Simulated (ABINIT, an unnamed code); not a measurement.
KRb2InF6 (Fm-3m), treated twice.

```
K Rb In F
1.0
     0.00000    4.54552    4.54552
     4.54552    0.00000    4.54552
     4.54552    4.54552    0.00000
K Rb In F
1 2 1 6
Direct
  0.50000 0.50000 0.50000
  0.25000 0.25000 0.25000
  0.75000 0.75000 0.75000
  0.00000 0.00000 0.00000
  0.22800 0.22800 0.77200
  0.77200 0.77200 0.22800
  0.77200 0.22800 0.22800
  0.22800 0.77200 0.77200
  0.22800 0.77200 0.22800
  0.77200 0.22800 0.77200
```

The cell and positions come from the Crystallography Open Database and are kept as given unless a step says otherwise.

The first (ABINIT, G0W0 on LDA, norm-conserving files, 2×2×2 mesh, 202 bands, screening to 141.5 eV, Godby-Needs plasmon pole) moved the gap on the mesh from 5.27 eV to 8.93 eV.

**Question.** What gap does the second give (ABINIT, G0W0 on LDA, norm-conserving files, 2×2×2 mesh, 202 bands, screening to 141.5 eV, Engel-Farid plasmon pole)?

8.91 eV, that is −0.03 eV from the first. These two treatments agree here; that need not hold for other pole counts or grids.

In the G0W0 run levels were corrected at 2 k points alone, so a gap called «on the mesh» is the least over those, and an edge elsewhere would be missed.

The 2×2×2 mesh is coarse for this cell, which bears on the long-range parts of exchange and screening.

Measured cost of this study's runs, whether or not they are used above (ABINIT, LDA, KRb2InF6, 10 atoms, cutoff 36 Ha), on shared hosts:

| run | k-mesh | bands | screening cutoff | frequencies | hardware | runs | wall time |
| --- | --- | --- | --- | --- | --- | --- | --- |
| SCF | 4×4×4 | – | – | – | 8 MPI ranks of Intel Xeon 6975P-C (Granite Rapids) | 1 | 76 s |
| states at fixed density | 2×2×2 | 472 | – | – | 3 MPI ranks × 2 threads of Intel Xeon 6975P-C (Granite Rapids) | 1 | 7.5 min |
| screening | 2×2×2 | 202 | 5.2 Ha | plasmon pole | 8 MPI ranks of Intel Xeon 6975P-C (Granite Rapids) | 1 | 71 s |
| G0W0 self-energy | 2×2×2 | 202 | 5.2 Ha | plasmon pole | 8 MPI ranks of Intel Xeon 6975P-C (Granite Rapids) | 2 | 26 to 32 s each |

Each time is that of one step. Some steps read the files of earlier runs, which need not all be listed here.

[Paths, hosts, dates, memory and timing lines, banners, echoed tables and standing remarks are left out of the program output.]

[Logs are printed without paths, hosts, clocks, repeated set-up lines and the standing remarks that a program may print on its own settings, such as how far it seeks lower states.]

[Runs of the session that timed out or met a known fault of the program may be left out.]

[Hosts, paths, dates, database ids (printed as entryN), source tags and the programs' standing remarks are cut or masked in the printed files.]

[G0W0 gaps are taken among the corrected bands and points alone; a level outside them can change the order at an edge.]

[Where the unnamed code stands beside ABINIT at settings called matched, ABINIT's density can come from a denser mesh and the files from another edition; pairs whose starting gaps differed by over 0.03 eV were left out, so agreement reads better than it is.]
